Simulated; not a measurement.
**RuS2 (Pa-3) as a reference phase**

Wanted: RuS2 (Pa-3) at rest, in the settings of the defect cells.

Method: plane-wave PAW DFT, PBEsol; relaxation of a reference phase for chemical potentials; PAW set soft_1.

### 1. Set-up

The structure is cubic, space group Pa-3 (No. 205). The conventional cell has a = 5.631 Å, b = 5.631 Å, c = 5.631 Å, α = 90.00°, β = 90.00°, γ = 90.00°. Ru has 6 S at 2.36 Å nearest. S has 1 S at 2.18 Å and 3 Ru at 2.36 Å nearest. Farther neighbours and most contacts between anions are not listed.

### 2. Reference phase

Cell and atoms are relaxed together, until forces and stress fall under their thresholds.

File pbesol/input.yaml:

```yaml
crystal:
  lattice:
    - [5.6306097, 0.0, 0.0]
    - [0.0, 5.6306097, 0.0]
    - [0.0, 0.0, 5.6306097]
  atoms:
    - { symbol: Ru, position: [0.0, 0.5, 0.5] }
    - { symbol: Ru, position: [0.5, 0.5, 0.0] }
    - { symbol: Ru, position: [0.5, 0.0, 0.5] }
    - { symbol: Ru, position: [0.0, 0.0, 0.0] }
    - { symbol: S, position: [0.38820417, 0.11179583, 0.88820417] }
    - { symbol: S, position: [0.11179583, 0.88820417, 0.38820417] }
    - { symbol: S, position: [0.88820417, 0.38820417, 0.11179583] }
    - { symbol: S, position: [0.61179583, 0.61179583, 0.61179583] }
    - { symbol: S, position: [0.38820417, 0.38820417, 0.38820417] }
    - { symbol: S, position: [0.11179583, 0.61179583, 0.88820417] }
    - { symbol: S, position: [0.88820417, 0.11179583, 0.61179583] }
    - { symbol: S, position: [0.61179583, 0.88820417, 0.11179583] }
basis:
  ecutwfc: 420
  xc_grid: 2
hamiltonian:
  xc: pbesol
  pseudopotentials: { kind: paw, paw: { folder: soft_1 }, xc_functional: pbe }
kpoints:
  mp_grid: { grid: [5, 5, 5] }
scf:
  occupations: { method: fermi_dirac, width: 0.01 }
  max_iter: 150
output:
  forces: true
  stress: true
relax:
  f_tol: 0.01
  max_steps: 60
  cell: {}
checkpoint:
  write: "../pbesol.run"
  compress: false
  write_wavefunctions: false
  write_every: 100000
```

Launch:

```
> dft run input.yaml --threads 4 --pin off --max-ram 6594MiB --backend cpu --events-out ev --progress --plain --runs-dir out
```

Numbers of over 12 decimals in the logs are rounded to 6 here.

Output:

```text
[... repeated set-up lines and file paths are left out, and long positions are rounded to six places ...]
Engine: dft, x86_64-unknown-linux-gnu
Pseudopotentials: kind: paw
Pseudopotential: Ru, paw, valence charge 16, recommended cutoff 420 eV (normal), soft_1/Ru.paw
Pseudopotential: S, paw, valence charge 6, recommended cutoff 420 eV (normal), soft_1/S.paw
Functional definition: PBEsol
  exchange = pbesol_x
  correlation = pbesol_c
Crystal: 12 atoms, lattice volume = 178.512 Å³
Basis set: ecut = 420 eV, 3431 PW (Γ), exchange–correlation on 80×80×80 points (8 copies of the dense FFT grid, shifted against one another)
Bands: 68, of which v1, the nominal top of the filled ones, is band 56 counted from 1 (55 counted from 0)
Symmetry: 24 space group operations
Space group: Pa-3 (ITA 205), of the structure as read, at distance tolerance 5.6e-5 Å
k-points: 11 of 125
Non-local potential: Ru, projectors of the file, l = 0: 3, l = 1: 2, l = 2: 2, l = 3: 1
Non-local potential: S, projectors of the file, l = 0: 2, l = 1: 2, l = 2: 1
PAW form: soft (Blöchl's): semilocal exchange-correlation on the pseudo side does not see the compensation charge
PAW frozen core: Ru, regenerated for the run's functional, and the local potential with it (the file was generated under x = pbe(κ = 0.804, μ = 0.219515), c = pbe(β = 0.066725))
PAW frozen core: S, regenerated for the run's functional, and the local potential with it (the file was generated under x = pbe(κ = 0.804, μ = 0.219515), c = pbe(β = 0.066725))
PAW one-centre angular grid: Ru, 590 points (default); XC on 64 Gauss nodes
PAW one-centre angular grid: S, 110 points (default); XC on 64 Gauss nodes
Initial density: superposition of atomic densities (chi_scale 0.1, normalization cell, long waves kept (reshape's long-wave potential 0.00 eV rms))
Initial wavefunctions: pseudopotential atomic-orbital guess
Functional: x = pbesol(κ = 0.804, μ = 0.123457), c = pbesol(β = 0.046)
SCF iter   1: F=—  HF=-30354.808725 eV  |F-HF|=—  |Δ(HF+E_count)|=         —  Δρ=6.89e-2  dr2=3.63e0  ethr=3.10e-3  ⟨swp⟩=8.4  Hψ=3573  notcnv=0
preconditioner: auto → Resta (q_TF=auto, 2.524 Å⁻¹)  ε∞=9.9  [insulator: Δε(μ)=0.863 eV  Ē_g=8.330 eV  σ=0.010 eV  W_gap=1.00  n_scr=56 (ndim 8)  ℏωp=24.9 eV  f_vac=0.000  D(μ)=0.00/eV (n_scr^D=0)  ε∞_Penn≈9.9]
SCF iter   2: F=—  HF=-30354.021576 eV  |F-HF|=—  |Δ(HF+E_count)|=   7.87e-1  Δρ=3.79e-2  dr2=1.21e0  ethr=3.10e-3  ⟨swp⟩=2.0  Hψ=946  notcnv=0  defer=50
SCF iter   3: F=—  HF=-30353.698558 eV  |F-HF|=—  |Δ(HF+E_count)|=   3.23e-1  Δρ=3.42e-3  dr2=2.09e-2  ethr=1.08e-3  ⟨swp⟩=2.9  Hψ=1298  notcnv=0  defer=50
SCF iter   4: F=—  HF=-30353.697546 eV  |F-HF|=—  |Δ(HF+E_count)|=   1.01e-3  Δρ=1.42e-3  dr2=2.82e-3  ethr=1.87e-5  ⟨swp⟩=2.7  Hψ=1417  notcnv=0  defer=50
SCF iter   5: F=—  HF=-30353.697152 eV  |F-HF|=—  |Δ(HF+E_count)|=   3.94e-4  Δρ=4.78e-4  dr2=5.06e-4  ethr=2.51e-6  ⟨swp⟩=2.0  Hψ=1357  notcnv=0  defer=50
SCF iter   6: F=—  HF=-30353.697096 eV  |F-HF|=—  |Δ(HF+E_count)|=   5.65e-5  Δρ=1.42e-4  dr2=3.92e-5  ethr=4.52e-7  ⟨swp⟩=2.1  Hψ=986  notcnv=0  defer=50
SCF iter   7: F=—  HF=-30353.697100 eV  |F-HF|=—  |Δ(HF+E_count)|=   4.13e-6  Δρ=3.91e-5  dr2=3.02e-6  ethr=3.50e-8  ⟨swp⟩=2.2  Hψ=1156  notcnv=0  defer=50
SCF iter   8: F=-30353.697099 eV  HF=-30353.697099 eV  |F-HF|=1.03e-9  |Δ(HF+E_count)|=   3.21e-7  Δρ=2.88e-6  dr2=1.20e-8  ethr=8.93e-11  ⟨swp⟩=4.5  Hψ=3689  notcnv=0
SCF 1 converged in 8 iterations: F = -30353.697099 eV  dr2 = 1.20e-8
  greatest PAW one-centre occupation: 1.000 electrons in one spin orbital (limit 2), on the Ru atom at site 2 (counted from 0), in its partial waves of l = 0
relax step   1: F+E_penalty+E_count = -30353.69709944 eV  Δ(F+E_penalty+E_count) = +0.000e0 eV  max|allowed force component| = 1.771e-1 eV/Å  Δτ_max = 0.0000 Å  P = -4.940 GPa  Ω = 178.512 Å³  (8 SCF iters, dr2 threshold 1.00e-7 eV, accepted)
[... the SCF cycles and remarks between the steps are left out from here to the last step ...]
relax step   2: F+E_penalty+E_count = -30353.79499777 eV  Δ(F+E_penalty+E_count) = -9.790e-2 eV  max|allowed force component| = 5.307e-2 eV/Å  Δτ_max = 0.0128 Å  P = +0.670 GPa  Ω = 173.227 Å³  energy of the carried Pulay correction = +3.940e-3 eV  (7 SCF iters, dr2 threshold 1.20e-6 eV, accepted)
relax step   3: F+E_penalty+E_count = -30353.79703579 eV  Δ(F+E_penalty+E_count) = -2.038e-3 eV  max|allowed force component| = 3.391e-2 eV/Å  Δτ_max = 0.0020 Å  P = +0.156 GPa  Ω = 173.677 Å³  energy of the carried Pulay correction = +3.600e-3 eV  (6 SCF iters, dr2 threshold 1.12e-6 eV, accepted)
relax step   4: F+E_penalty+E_count = -30353.79784321 eV  Δ(F+E_penalty+E_count) = -8.074e-4 eV  max|allowed force component| = 1.998e-3 eV/Å  Δτ_max = 0.0039 Å  P = +0.007 GPa  Ω = 173.820 Å³  energy of the carried Pulay correction = +3.492e-3 eV  (6 SCF iters, dr2 threshold 7.18e-8 eV, accepted)
Initial wavefunctions: pseudopotential atomic-orbital guess (no wavefunctions were taken with the density)
iter 1 solved again at ethr=1.64e-7 eV; its pass at ethr=3.10e-3 eV (dr2=1.84e-4 eV) is discarded
SCF iter   1: F=—  HF=-30353.794530 eV  |F-HF|=—  |Δ(HF+E_count)|=         —  Δρ=4.52e-5  dr2=3.83e-7  ethr=1.64e-7  ⟨swp⟩=4.0  Hψ=5951  notcnv=0
SCF iter   2: F=—  HF=-30353.794542 eV  |F-HF|=—  |Δ(HF+E_count)|=   1.23e-5  Δρ=2.37e-5  dr2=9.86e-8  ethr=3.42e-10  ⟨swp⟩=3.1  Hψ=1663  notcnv=0
SCF iter   3: F=—  HF=-30353.794543 eV  |F-HF|=—  |Δ(HF+E_count)|=   3.02e-7  Δρ=1.25e-6  dr2=1.01e-9  ethr=8.81e-11  ⟨swp⟩=2.9  Hψ=1354  notcnv=0
iter 4 did not close the SCF: its close was put off for the readings that it lacked (scf_convergence_deferred on its scf_iter line)
SCF iter   4: F=-30353.794543 eV  HF=-30353.794543 eV  |F-HF|=4.73e-11  |Δ(HF+E_count)|=  3.49e-10  Δρ=3.32e-7  dr2=4.18e-11  ethr=1.00e-12  ⟨swp⟩=2.5  Hψ=1361  notcnv=0
iter 5 did not close the SCF: its close was put off for the readings that it lacked (scf_convergence_deferred on its scf_iter line)
SCF iter   5: F=-30353.794543 eV  HF=-30353.794543 eV  |F-HF|=1.46e-11  |Δ(HF+E_count)|=  4.73e-11  Δρ=4.82e-8  dr2=2.26e-12  ethr=1.00e-12  ⟨swp⟩=1.0  Hψ=748  notcnv=0
iter 6 did not close the SCF: its close was put off for the readings that it lacked (scf_convergence_deferred on its scf_iter line)
SCF iter   6: F=-30353.794543 eV  HF=-30353.794543 eV  |F-HF|=7.28e-12  |Δ(HF+E_count)|=  1.46e-11  Δρ=9.67e-9  dr2=1.71e-13  ethr=1.00e-12  ⟨swp⟩=1.0  Hψ=748  notcnv=0
iter 7 did not close the SCF: its close was put off for the readings that it lacked (scf_convergence_deferred on its scf_iter line)
SCF iter   7: F=-30353.794543 eV  HF=-30353.794543 eV  |F-HF|=0.00e0  |Δ(HF+E_count)|=  7.28e-12  Δρ=5.73e-9  dr2=6.71e-14  ethr=1.00e-12  ⟨swp⟩=1.0  Hψ=748  notcnv=0
SCF iter   8: F=-30353.794543 eV  HF=-30353.794543 eV  |F-HF|=3.64e-12  |Δ(HF+E_count)|=  3.64e-12  Δρ=2.38e-9  dr2=1.24e-14  ethr=1.00e-12  ⟨swp⟩=2.0  Hψ=1901  notcnv=0
SCF 5 converged in 8 iterations: F = -30353.794543 eV  dr2 = 1.24e-14
relax step   5: F+E_penalty+E_count = -30353.79454258 eV  Δ(F+E_penalty+E_count) = +3.301e-3 eV  max|allowed force component| = 2.049e-3 eV/Å  Δτ_max = 0.0000 Å  P = +0.002 GPa  Ω = 173.820 Å³  stress off target by 1.85e-3 GPa  SCF on the basis re-selected at this cell (its energy is not comparable with the rows above)  (8 SCF iters)
basis re-selected at this cell: Δ(F+E_penalty+E_count) = +3.301e-3 eV, ΔP = -0.005 GPa vs the last step (what re-selecting the basis moved, of the pressure what is left beyond the Pulay correction that the steps carried, after the strain that the cell walked [...]
SCF converged after 8 iterations
Free energy (F): -30353.794543 eV
Harris-Foulkes:  -30353.794543 eV  (|F-HF|=3.64e-12)
Internal energy: -30353.794543 eV  (E = F + TS)
E sigma→0 (E₀):  -30353.794543 eV
Fermi energy:    13.793451 eV
--- Per-component energies (eV) ---
  E_band       = -479.693593
  E_kinetic    = 2713.109599
  E_local      = -8161.309286  (includes V_loc(G=0)·N_el)
  E_nonlocal   = 1937.260689
  E_hartree    = 2897.677811
  E_xc         = -1390.110478
  E_vxc        = -1532.129305  (∫ρ·V_xc dr)
  E_paw        = -18502.725582  (= ΣΔE_a)
  E_vpaw       = -1231.983383  (= ΣTr[D̂ρ^β])
  E_aug_tail   = 0.002475  (compensation charges beyond the density's cutoff)
  E_ewald      = -9849.208552
  E_core_change = 1.508782  (= ΣΔE_core)
  E_smearing   = -0.000000  (= −TS)
  E_closure    = -0.000000  (closes the sum)
  Σ components = -30353.794543   (vs F -30353.794543, Δ=0.00e0)
--- Forces (eV/Å), atoms counted from 1 ---
  atom   1  Ru     0.00000000    -0.00000000    -0.00000000
  atom   2  Ru    -0.00000000     0.00000000    -0.00000000
  atom   3  Ru    -0.00000000    -0.00000000    -0.00000000
  atom   4  Ru    -0.00000000    -0.00000000    -0.00000000
  atom   5  S      0.00204858    -0.00204858     0.00204858
  atom   6  S     -0.00204858     0.00204858     0.00204858
  atom   7  S      0.00204858     0.00204858    -0.00204858
  atom   8  S     -0.00204858    -0.00204858    -0.00204858
  atom   9  S      0.00204858     0.00204858     0.00204858
  atom  10  S     -0.00204858    -0.00204858     0.00204858
  atom  11  S      0.00204858    -0.00204858    -0.00204858
  atom  12  S     -0.00204858     0.00204858    -0.00204858
  max |Σ_I F_I| component: 9.54e-18 eV/Å
--- Stress (GPa, compression-positive) ---
        0.001853      -0.000000      -0.000000
       -0.000000       0.001853       0.000000
       -0.000000       0.000000       0.001853
  P = ⅓ Tr σ = 0.0019 GPa (0.019 kbar)
--- Relaxed structure (4 steps of the walk, 4 accepted, 1 SCFs on fresh bases) ---
  F+E_penalty+E_count = -30353.79454258 eV   max|allowed force component| = 2.049e-3 eV/Å   (the final SCF, on the basis selected at the relaxed cell)
  cell:  # Å, volume = 173.8202 Å³
    - [5.580846, 0, 0]
    - [0, 5.580846, 0]
    - [0, 0.0, 5.580846]
  atoms:
    - { symbol: Ru, position: [0, 0.5, 0.5] }
    - { symbol: Ru, position: [0.5, 0.5, 0] }
    - { symbol: Ru, position: [0.5, 0, 0.5] }
    - { symbol: Ru, position: [0, 0, 0] }
    - { symbol: S, position: [0.386280, 0.113720, 0.886280] }
    - { symbol: S, position: [0.113720, 0.886280, 0.386280] }
    - { symbol: S, position: [0.886280, 0.386280, 0.113720] }
    - { symbol: S, position: [0.613720, 0.613720, 0.613720] }
    - { symbol: S, position: [0.386280, 0.386280, 0.386280] }
    - { symbol: S, position: [0.113720, 0.613720, 0.886280] }
    - { symbol: S, position: [0.886280, 0.113720, 0.613720] }
    - { symbol: S, position: [0.613720, 0.886280, 0.113720] }
```

Wall time 6.5 s (4 threads of Intel Xeon 6975P-C (Granite Rapids), shared host); peak memory 0.61 GiB; 23 s of CPU time.

Relaxation path:

```tsv
step	energy less that of the first step (eV)	largest force component (eV/Å)	pressure (GPa)	volume (Å³)
1	0.0000	0.1771	-4.94	178.51
2	-0.0979	0.0531	0.67	173.23
3	-0.0999	0.0339	0.16	173.68
4	-0.1007	0.0020	0.01	173.82
5*	-0.0974	0.0020	0.00	173.82
```

Relaxation steps marked * repeat the geometry before them on a plane-wave basis chosen anew for their cell, so energy and pressure can jump there.

The run keeps the 24 symmetry operations that it works with, so distortions that break them were not tested.

```tsv
conventional cell, symmetrised	before	after	change
a (Å)	5.631	5.581	-0.9 %
b (Å)	5.631	5.581	-0.9 %
c (Å)	5.631	5.581	-0.9 %
volume (Å³/atom)	14.88	14.49	-2.6 %
```

The atoms that moved most (Å, as changes of fractional coordinates times the final cell):

```tsv
atom	dx	dy	dz	length
S8	0.011	0.011	0.011	0.019
S9	-0.011	-0.011	-0.011	0.019
S5	-0.011	0.011	-0.011	0.019
S7	-0.011	-0.011	0.011	0.019
S12	0.011	-0.011	0.011	0.019
S11	-0.011	0.011	0.011	0.019
S10	0.011	0.011	-0.011	0.019
S6	0.011	-0.011	-0.011	0.019
```

Final coordinates:

```
Ru S
1.0
     5.58085    0.00000    0.00000
     0.00000    5.58085    0.00000
     0.00000    0.00000    5.58085
Ru S
4 8
Direct
  0.00000 0.50000 0.50000
  0.50000 0.50000 0.00000
  0.50000 0.00000 0.50000
  0.00000 0.00000 0.00000
  0.38628 0.11372 0.88628
  0.11372 0.88628 0.38628
  0.88628 0.38628 0.11372
  0.61372 0.61372 0.61372
  0.38628 0.38628 0.38628
  0.11372 0.61372 0.88628
  0.88628 0.11372 0.61372
  0.61372 0.88628 0.11372
```

This step gave:

```yaml
energy_per_atom_on_the_program_s_zero: -2529.4829 eV
```

The relaxation ends with a largest force component of 0.0020 eV/Å and a pressure of 0.00 GPa.

### 3. Results

```
formation energy from Ru (hcp) and S (Pnnm) : -0.714 eV/atom
volume per atom, start and end              : 14.88 and 14.49 Å³
cell vectors at the end, lengths            : 5.581, 5.581, 5.581 Å
```

**Reading.** The cell shrank by 2.6 % in volume. From the first step to the last the energy fell by 0.097 eV, across changes of basis, and the largest move was 0.019 Å (S8 and 7 other atoms alike). The energy per atom is on the program's own zero and has a meaning only in differences between runs alike.

[Logs are printed without paths, hosts, clocks, repeated set-up lines and the standing remarks that a program may print on its own settings, such as how far it seeks lower states.]

[Elemental Th, Pa, Ac and Ra were run at their measured lattice, without relaxation.]

[Hosts, paths, dates, database ids (printed as entryN), source tags and the programs' standing remarks are cut or masked in the printed files.]
